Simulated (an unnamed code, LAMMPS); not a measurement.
# Which site? a vacancy of O in amorphous 52In2O3-48Li2O (mol %) (125 atoms)

Aim: make a vacancy of O at several sites of amorphous 52In2O3-48Li2O (mol %) (125 atoms), relax each, and compare their energies.

Method: Kohn-Sham DFT, PBE, PAW (set soft_2), plane waves, in the unnamed code.

### Step 1. The starting structure

The cell holds 125 atoms: 32 In, 30 Li and 63 O. Its edges and angles: a = 11.467 Å, b = 11.467 Å, c = 11.467 Å, α = 90.0°, β = 90.0°, γ = 90.0°. 125 atoms (32 Sc, 30 Li, 63 O) placed at random at 3.4 g/cm³, melted at 5000 K for 10 ps at fixed volume with the Morse and Coulomb pair potential with partial charges (Pedone, Malavasi, Menziani, Cormack and Segre, J. Phys. Chem. B 110, 11780 (2006)). Quenched from 5000 K to 300 K at 300 K/ps and fixed volume, held 10 ps at zero pressure, then minimised at fixed cell. Then Sc was replaced by In and the cell scaled by 1.023 (the potential has no terms for the new elements, so the cell is a start for a DFT relaxation).

What the set-up can't give: The quench rate of 300 K/ps far exceeds what a furnace or splat quench reaches, so expect more defects and frozen-in strain than in a real sample. The network of bonds at the start is that of the classical potential that made the cell, and needn't be the one that DFT or experiment would give. The Brillouin zone is sampled at Γ only, in a cell whose shortest periodic width is 11 Å.

### Step 2. Single point at the start

A single point comes first, to see the forces before anything moves.

input.yaml reads:

```yaml
crystal:
  lattice:
    - [11.46737, 0.0, 0.0]
    - [0.0, 11.46737, 0.0]
    - [0.0, 0.0, 11.46737]
  atoms:
    - { symbol: In, position: [0.97788, 0.89214, 0.25439] }
    - { symbol: In, position: [0.86189, 0.25305, 0.96292] }
    - { symbol: In, position: [0.65048, 0.05609, 0.58824] }
    - { symbol: In, position: [0.6149, 0.26688, 0.4208] }
    - { symbol: In, position: [0.50333, 0.68379, 0.17085] }
    - { symbol: In, position: [0.13255, 0.02071, 0.53395] }
    - { symbol: In, position: [0.14123, 0.19052, 0.31977] }
    - { symbol: In, position: [0.24753, 0.46172, 0.65078] }
    - { symbol: In, position: [0.03507, 0.32119, 0.54181] }
    - { symbol: In, position: [0.48092, 0.98275, 0.33055] }
    - { symbol: In, position: [0.08068, 0.52565, 0.8306] }
    - { symbol: In, position: [0.54234, 0.12359, 0.0632] }
    - { symbol: In, position: [0.80111, 0.67995, 0.00521] }
    - { symbol: In, position: [0.44487, 0.85272, 0.5924] }
    - { symbol: In, position: [0.91638, 0.41761, 0.25772] }
    - { symbol: In, position: [0.47647, 0.58156, 0.44143] }
    - { symbol: In, position: [0.42724, 0.40823, 0.20663] }
    - { symbol: In, position: [0.80855, 0.50362, 0.73788] }
    - { symbol: In, position: [0.20261, 0.50232, 0.3168] }
    - { symbol: In, position: [0.69466, 0.40067, 0.16369] }
    - { symbol: In, position: [0.02303, 0.66384, 0.50549] }
    - { symbol: In, position: [0.71721, 0.78578, 0.5136] }
    - { symbol: In, position: [0.53935, 0.58694, 0.7326] }
    - { symbol: In, position: [0.15624, 0.33026, 0.06052] }
    - { symbol: In, position: [0.77428, 0.51797, 0.47905] }
    - { symbol: In, position: [0.61761, 0.26768, 0.78599] }
    - { symbol: In, position: [0.71551, 0.93924, 0.06924] }
    - { symbol: In, position: [0.85378, 0.99174, 0.79846] }
    - { symbol: In, position: [0.37698, 0.89292, 0.06122] }
    - { symbol: In, position: [0.35989, 0.34104, 0.87008] }
    - { symbol: In, position: [0.12221, 0.0424, 0.85405] }
    - { symbol: In, position: [0.26522, 0.80776, 0.3417] }
    [... 87 atom lines left out ...]
    - { symbol: O, position: [0.0175, 0.3838, 0.9525] }
    - { symbol: O, position: [0.10952, 0.17599, 0.14321] }
    - { symbol: O, position: [0.9952, 0.29118, 0.36422] }
    - { symbol: O, position: [0.73667, 0.39142, 0.34399] }
    - { symbol: O, position: [0.78962, 0.91571, 0.63389] }
    - { symbol: O, position: [0.329, 0.3955, 0.04888] }
kpoints:
  mp_grid: { grid: [1, 1, 1] }
hamiltonian:
  xc: pbe
scf:
  occupations: { method: fermi_dirac, width: 0.025 }
output:
  forces: true
```

Run with:

```sh
$ dft run input.yaml --threads 4 --pin off --max-ram 8192MiB --backend cpu --events-out ev --progress --plain --runs-dir out
```

Numbers of over 12 decimals in the logs are rounded to 6 here.

Output:

```text
[...]
Pseudopotentials: kind: paw
Pseudopotential: In, paw, valence charge 13, recommended cutoff 420 eV (normal), In.paw
Pseudopotential: Li, paw, valence charge 3, recommended cutoff 420 eV (normal), Li.paw
Pseudopotential: O, paw, valence charge 6, recommended cutoff 420 eV (normal), O.paw
[... 5 lines on functional and potentials left out ...]
Crystal: 125 atoms, lattice volume = 1507.966 Å³
Basis set: ecut = 420 eV, 29423 PW (Γ), exchange–correlation on 160×160×160 points (8 copies of the dense FFT grid, shifted against one another)
Bands: 567, of which v1, the nominal top of the filled ones, is band 442 counted from 1 (441 counted from 0)
Symmetry: 1 space group operations
Space group: P1 (ITA 1), of the structure as read, at distance tolerance 1.1e-4 Å
k-points: 1
[... 7 lines on functional and potentials left out ...]
Initial density: superposition of atomic densities (neutral atoms: chi_scale 0, normalization atom), corrected by the library's trained network
Initial wavefunctions: pseudopotential atomic-orbital guess
[...]
SCF iter   1: F=—  HF=-221057.132693 eV  |F-HF|=—  |Δ(HF+E_count)|=         —  Δρ=2.21e-3  dr2=1.17e-1  ethr=1.77e-3  ⟨swp⟩=6.0  Hψ=2422  notcnv=0  defer=42
preconditioner: auto → Resta (q_TF=auto, 2.496 Å⁻¹)  ε∞=4.0  [insulator: Δε(μ)=1.175 eV  Ē_g=15.838 eV  σ=0.025 eV  W_gap=1.00  n_scr=388 (ndim 8)  ℏωp=27.4 eV  f_vac=0.045  D(μ)=0.00/eV (n_scr^D=0)  ε∞_Penn≈4.0]
SCF iter   2: F=—  HF=-221057.116081 eV  |F-HF|=—  |Δ(HF+E_count)|=   1.66e-2  Δρ=1.22e-3  dr2=2.23e-2  ethr=1.32e-5  ⟨swp⟩=2.0  Hψ=703  notcnv=0  defer=118
SCF iter   3: F=—  HF=-221057.115970 eV  |F-HF|=—  |Δ(HF+E_count)|=   1.11e-4  Δρ=5.39e-4  dr2=6.81e-3  ethr=2.52e-6  ⟨swp⟩=2.0  Hψ=858  notcnv=0  defer=64
automatic band count: iteration 3 solves 513 bands in place of 567: the levels show a gap, and the empty bands left out lie too high to hold charge; the band table lists the bands solved (type scf.n_extra_bands for more)
SCF iter   4: F=—  HF=-221057.115985 eV  |F-HF|=—  |Δ(HF+E_count)|=   1.55e-5  Δρ=1.91e-4  dr2=5.91e-4  ethr=7.70e-7  ⟨swp⟩=2.0  Hψ=810  notcnv=0  defer=64
SCF iter   5: F=—  HF=-221057.116038 eV  |F-HF|=—  |Δ(HF+E_count)|=   5.33e-5  Δρ=1.22e-4  dr2=2.26e-4  ethr=6.69e-8  ⟨swp⟩=2.0  Hψ=860  notcnv=0  defer=64
[...]
SCF iter   9: F=—  HF=-221057.115706 eV  |F-HF|=—  |Δ(HF+E_count)|=   5.69e-7  Δρ=3.67e-6  dr2=1.84e-7  ethr=6.87e-11  ⟨swp⟩=2.0  Hψ=877  notcnv=0  defer=64
SCF iter  10: F=-221057.115706 eV  HF=-221057.115706 eV  |F-HF|=5.50e-9  |Δ(HF+E_count)|=   1.64e-8  Δρ=1.66e-6  dr2=4.09e-8  ethr=1.13e-11  ⟨swp⟩=4.0  Hψ=1535  notcnv=0
SCF 1 converged in 10 iterations: F = -221057.115706 eV  dr2 = 4.09e-8
[...]
SCF converged after 10 iterations
Free energy (F): -221057.115706 eV
Harris-Foulkes:  -221057.115706 eV  (|F-HF|=5.50e-9)
Internal energy: -221057.115706 eV  (E = F + TS)
E sigma→0 (E₀):  -221057.115706 eV
Fermi energy:    7.287040 eV
--- Per-component energies (eV) ---
[...]
Σ components = -221057.115706   (vs F -221057.115706, Δ=0.00e0)
--- Forces (eV/Å), atoms counted from 1 ---
  atom   1  In     0.09766369    -0.00748333     0.18239166
  atom   2  In    -0.42729699     0.38954460     0.02124914
  atom   3  In    -0.07601692    -0.09081348    -0.31038741
  atom   4  In     0.36221177    -0.13988184    -0.45107281
[...]
atom 125  O     -0.19194640     0.69100307    -0.27742177
  max |Σ_I F_I| component: 3.23e-5 eV/Å
```

Wall time 15 s (4 threads of Intel Xeon Platinum 8375C at 2.90GHz (Ice Lake), shared host); peak memory 2.6 GiB.

Reading the cycles: dr2 is the Hartree energy of the density residual (eV), the measure of convergence; HF is the Harris–Foulkes estimate of the energy, which meets the free energy F at convergence.

The r.m.s. force at the start is 0.41 eV/Å.

### Step 3. Relaxation

With the cell held, the atoms are moved downhill towards a nearby minimum.

input.yaml reads:

```yaml
crystal:
  lattice:
    - [11.46737, 0.0, 0.0]
    - [0.0, 11.46737, 0.0]
    - [0.0, 0.0, 11.46737]
  atoms:
    [... the 125 atom lines of step 2 ...]
kpoints:
  mp_grid: { grid: [1, 1, 1] }
hamiltonian:
  xc: pbe
scf:
  occupations: { method: fermi_dirac, width: 0.025 }
output:
  forces: true
relax:
  f_tol: 0.05
  max_steps: 120
```

Output:

```text
[...]
Crystal: 125 atoms, lattice volume = 1507.966 Å³
Basis set: ecut = 420 eV, 29423 PW (Γ), exchange–correlation on 160×160×160 points (8 copies of the dense FFT grid, shifted against one another)
Bands: 567, of which v1, the nominal top of the filled ones, is band 442 counted from 1 (441 counted from 0)
Symmetry: 1 space group operations
[...]
k-points: 1
[...]
SCF iter   1: F=—  HF=-221057.132693 eV  |F-HF|=—  |Δ(HF+E_count)|=         —  Δρ=2.21e-3  dr2=1.17e-1  ethr=1.77e-3  ⟨swp⟩=6.0  Hψ=2422  notcnv=0  defer=42
[...]
SCF iter   5: F=—  HF=-221057.115692 eV  |F-HF|=—  |Δ(HF+E_count)|=   6.94e-5  Δρ=1.23e-4  dr2=2.26e-4  ethr=6.69e-8  ⟨swp⟩=2.0  Hψ=860  notcnv=0  defer=118
SCF iter   6: F=-221057.115701 eV  HF=-221057.115696 eV  |F-HF|=5.05e-6  |Δ(HF+E_count)|=   3.28e-6  Δρ=3.03e-5  dr2=1.40e-5  ethr=7.07e-9  ⟨swp⟩=2.0  Hψ=1683  notcnv=0
SCF 1 converged in 6 iterations: F = -221057.115701 eV  dr2 = 1.40e-5
[...]
relax step   1: F+E_penalty+E_count = -221057.11570074 eV  Δ(F+E_penalty+E_count) = +0.000e0 eV  max|allowed force component| = 1.347e0 eV/Å  Δτ_max = 0.0000 Å  (6 SCF iters, dr2 threshold 6.25e-5 eV, accepted)
[...]
relax step   2: F+E_penalty+E_count = -221059.86578276 eV  Δ(F+E_penalty+E_count) = -2.750e0 eV  max|allowed force component| = 5.460e-1 eV/Å  Δτ_max = 0.1729 Å  (8 SCF iters, dr2 threshold 1.00e-4 eV, accepted)
[...]
relax step   3: F+E_penalty+E_count = -221060.39698979 eV  Δ(F+E_penalty+E_count) = -5.312e-1 eV  max|allowed force component| = 2.553e-1 eV/Å  Δτ_max = 0.0742 Å  (7 SCF iters, dr2 threshold 1.86e-5 eV, accepted)
relax step   4: F+E_penalty+E_count = -221060.76811654 eV  Δ(F+E_penalty+E_count) = -3.711e-1 eV  max|allowed force component| = 1.790e-1 eV/Å  Δτ_max = 0.2000 Å  (8 SCF iters, dr2 threshold 1.07e-5 eV, accepted)
relax step   5: F+E_penalty+E_count = -221060.91792236 eV  Δ(F+E_penalty+E_count) = -1.498e-1 eV  max|allowed force component| = 1.261e-1 eV/Å  Δτ_max = 0.2000 Å  (9 SCF iters, dr2 threshold 7.01e-6 eV, accepted)
relax step   6: F+E_penalty+E_count = -221061.01271920 eV  Δ(F+E_penalty+E_count) = -9.480e-2 eV  max|allowed force component| = 1.396e-1 eV/Å  Δτ_max = 0.2000 Å  (8 SCF iters, dr2 threshold 7.82e-6 eV, accepted)
relax step   7: F+E_penalty+E_count = -221061.08143134 eV  Δ(F+E_penalty+E_count) = -6.871e-2 eV  max|allowed force component| = 1.265e-1 eV/Å  Δτ_max = 0.1942 Å  (7 SCF iters, dr2 threshold 9.67e-6 eV, accepted)
relax step   8: F+E_penalty+E_count = -221061.11306364 eV  Δ(F+E_penalty+E_count) = -3.163e-2 eV  max|allowed force component| = 2.675e-1 eV/Å  Δτ_max = 0.1954 Å  (7 SCF iters, dr2 threshold 1.32e-5 eV, accepted)
relax step   9: F+E_penalty+E_count = -221061.19451167 eV  Δ(F+E_penalty+E_count) = -8.145e-2 eV  max|allowed force component| = 8.069e-2 eV/Å  Δτ_max = 0.2000 Å  (7 SCF iters, dr2 threshold 5.88e-5 eV, accepted)
relax step  10: F+E_penalty+E_count = -221061.19268829 eV  Δ(F+E_penalty+E_count) = +1.823e-3 eV  max|allowed force component| = 1.524e-1 eV/Å  Δτ_max = 0.1220 Å  (11 SCF iters, rejected (line search))
relax step  11: F+E_penalty+E_count = -221061.21822135 eV  Δ(F+E_penalty+E_count) = -2.371e-2 eV  max|allowed force component| = 4.197e-2 eV/Å  Δτ_max = 0.0583 Å  (9 SCF iters, accepted)
relax step  12: F+E_penalty+E_count = -221061.22615627 eV  Δ(F+E_penalty+E_count) = -7.935e-3 eV  max|allowed force component| = 7.559e-2 eV/Å  Δτ_max = 0.0666 Å  (9 SCF iters, accepted)
relax step  13: F+E_penalty+E_count = -221061.23770783 eV  Δ(F+E_penalty+E_count) = -1.155e-2 eV  max|allowed force component| = 7.309e-2 eV/Å  Δτ_max = 0.0613 Å  (9 SCF iters, accepted)
relax step  14: F+E_penalty+E_count = -221061.25662697 eV  Δ(F+E_penalty+E_count) = -1.892e-2 eV  max|allowed force component| = 1.509e-1 eV/Å  Δτ_max = 0.1968 Å  (8 SCF iters, dr2 threshold 5.00e-6 eV, accepted)
relax step  15: F+E_penalty+E_count = -221061.26659214 eV  Δ(F+E_penalty+E_count) = -9.965e-3 eV  max|allowed force component| = 7.152e-2 eV/Å  Δτ_max = 0.0425 Å  (6 SCF iters, dr2 threshold 2.13e-5 eV, accepted)
relax step  16: F+E_penalty+E_count = -221061.21476812 eV  Δ(F+E_penalty+E_count) = +5.182e-2 eV  max|allowed force component| = 1.872e-1 eV/Å  Δτ_max = 0.2000 Å  (11 SCF iters, rejected (line search))
relax step  17: F+E_penalty+E_count = -221061.27173847 eV  Δ(F+E_penalty+E_count) = -5.146e-3 eV  max|allowed force component| = 5.618e-2 eV/Å  Δτ_max = 0.0537 Å  (11 SCF iters, accepted)
relax step  18: F+E_penalty+E_count = -221061.27253300 eV  Δ(F+E_penalty+E_count) = -7.945e-4 eV  max|allowed force component| = 5.529e-2 eV/Å  Δτ_max = 0.1000 Å  (9 SCF iters, accepted)
[...]
relax step  19: F+E_penalty+E_count = -221061.27393935 eV  Δ(F+E_penalty+E_count) = -1.406e-3 eV  max|allowed force component| = 1.919e-2 eV/Å  Δτ_max = 0.0238 Å  (8 SCF iters, accepted)
SCF converged after 8 iterations
Free energy (F): -221061.273939 eV
[...]
Internal energy: -221061.273939 eV  (E = F + TS)
E sigma→0 (E₀):  -221061.273939 eV
Fermi energy:    7.218808 eV
[...]
Σ components = -221061.273939   (vs F -221061.273939, Δ=0.00e0)
--- Forces (eV/Å), atoms counted from 1 ---
  atom   1  In     0.00179673     0.00594439     0.00348542
  atom   2  In    -0.00201164     0.01018445    -0.00699869
  atom   3  In    -0.00506851    -0.00104431     0.00740055
  atom   4  In    -0.00521223     0.00436050    -0.00529812
[...]
atom 125  O      0.00103703    -0.00201039    -0.00079821
  max |Σ_I F_I| component: 1.19e-4 eV/Å
--- Relaxed structure (19 steps of the walk, 17 accepted, 0 SCFs on fresh bases) ---
  F+E_penalty+E_count = -221061.27393935 eV   max|allowed force component| = 1.919e-2 eV/Å
  atoms:
    - { symbol: In, position: [0.977320, 0.883436, 0.250656] }
    - { symbol: In, position: [0.861262, 0.266784, 0.968977] }
    - { symbol: In, position: [0.656377, 0.052117, 0.589740] }
    - { symbol: In, position: [0.600708, 0.253904, 0.406633] }
[...]
- { symbol: O, position: [0.318801, 0.413986, 0.039844] }
```

Wall time 3.9 min (4 threads); peak memory 2.6 GiB; 15 min of CPU time.

The relaxation converged after 19 steps, 4.16 eV below its start, with a largest force component of 0.019 eV/Å.

[end of part 1 of 4]

[Logs are printed without paths, hosts, clocks, repeated set-up lines and the standing remarks that a program may print on its own settings, such as how far it seeks lower states.]

[Hosts, paths, dates, database ids (printed as entryN), source tags and the programs' standing remarks are cut or masked in the printed files.]
